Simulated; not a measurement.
Computed results, one entry a study.

```
HfTe2 (model structure) sheet: optical absorption
1.0
     3.97575    0.00000    0.00000
     1.98787    3.44310    0.00000
     0.00000    0.00000   18.54000
Hf Te
1 2
Direct
  0.33333 0.33333 0.50000
  0.00000 0.00000 0.59558
  0.66667 0.66667 0.40442
# method: DFT, PBE, plane-wave PAW, default files, scalar-relativistic, independent-particle optical response without local fields (and 2 further levels or steps)
# program: unnamed code
# settings of one run: response mesh 18×18×1, line width 0.15 eV, carrier damping 0.1 eV, cutoff 420 eV, Fermi-Dirac occupations, smearing width 0.1 eV, geometry relaxed
# cost: 3 runs, 88 s in all on 4 threads of Arm Neoverse V2, shared host (the runs of this entry)
# notes: Values taken over the cell’s volume include its vacuum. The program’s warnings: optics band completion and optics on partly filled bands. The Fermi-Dirac width of 0.1 eV acts as an electron temperature of 1200 K in the carriers’ term. The carriers’ damping of 0.1 eV is typed, not computed; it shapes the response at the lowest energies. Spin-orbit coupling is left out although heavy atoms are present.
# gap on the path: 0 eV
# strongest absorbance peak: 4.27 eV
# peak absorbance: 20.4 %
```

[Logs are printed without paths, hosts, clocks, repeated set-up lines and the standing remarks that a program may print on its own settings, such as how far it seeks lower states.]

[Hosts, paths, dates, database ids (printed as entryN), source tags and the programs' standing remarks are cut or masked in the printed files.]
